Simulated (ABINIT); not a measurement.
Two runs on BAs (F-43m).

It takes space group F-43m (No. 216, cubic). The conventional cell has a = 4.777 Å, b = 4.777 Å, c = 4.777 Å, α = 90.00°, β = 90.00°, γ = 90.00°. Nearest to B lie 4 As at 2.07 Å. Nearest to As lie 4 B at 2.07 Å. Farther neighbours are not listed.

```
B As
1.0
     0.00000    2.38850    2.38850
     2.38850    0.00000    2.38850
     2.38850    2.38850    0.00000
B As
1 1
Direct
  0.00000 0.00000 0.00000
  0.25000 0.25000 0.25000
```

The cell and positions come from the Crystallography Open Database and are kept as given unless a step says otherwise.

The first (ABINIT, G0W0 on LDA, norm-conserving files, 6×6×6 mesh, 74 bands, screening to 125.2 eV, Godby-Needs plasmon pole) moved the gap on the mesh from 1.24 eV to 1.83 eV.

**Question.** What gap does the second give (ABINIT, G0W0 on LDA, norm-conserving files, 6×6×6 mesh, 162 bands, screening to 225.3 eV, Godby-Needs plasmon pole)?

1.93 eV, that is +0.11 eV from the first. More bands and a higher cutoff deepen the correlation part, unequally for the two edges.

A denser mesh or path gives a starting gap of 1.15 eV: the GW mesh misses a band edge, so its gaps are not the fundamental one.

The many-body steps are scalar-relativistic: spin-orbit coupling is not in them.

Wall times in the study that this comes from, which may hold more runs than are used here (ABINIT, LDA, BAs, 2 atoms, cutoff 44 Ha), all on 4 MPI ranks of Arm Neoverse V1, shared host:

| run | k-mesh | bands | screening cutoff | frequencies | wall time |
| --- | --- | --- | --- | --- | --- |
| SCF | 8×8×8 | – | – | – | 17 s |
| states at fixed density | 6×6×6 | 516 | – | – | 63 s |
| screening | 6×6×6 | 74 | 4.6 Ha | plasmon pole | 56 s |
| G0W0 self-energy | 6×6×6 | 74 | 4.6 Ha | plasmon pole | 8.4 s |
| screening | 6×6×6 | 162 | 8.3 Ha | plasmon pole | 4.4 min |
| G0W0 self-energy | 6×6×6 | 162 | 8.3 Ha | plasmon pole | 46 s |

Each time is that of one step. Some steps read the files of earlier runs, which need not all be listed here.

[Paths, hosts, dates, memory and timing lines, banners, echoed tables and standing remarks are left out of the program output.]

[Logs are printed without paths, hosts, clocks, repeated set-up lines and the standing remarks that a program may print on its own settings, such as how far it seeks lower states.]

[Runs of the session that timed out or met a known fault of the program may be left out.]

[Hosts, paths, dates, database ids (printed as entryN), source tags and the programs' standing remarks are cut or masked in the printed files.]

[G0W0 gaps are taken among the corrected bands and points alone; a level outside them can change the order at an edge.]

[Where the unnamed code stands beside ABINIT at settings called matched, ABINIT's density can come from a denser mesh and the files from another edition; pairs whose starting gaps differed by over 0.03 eV were left out, so agreement reads better than it is.]
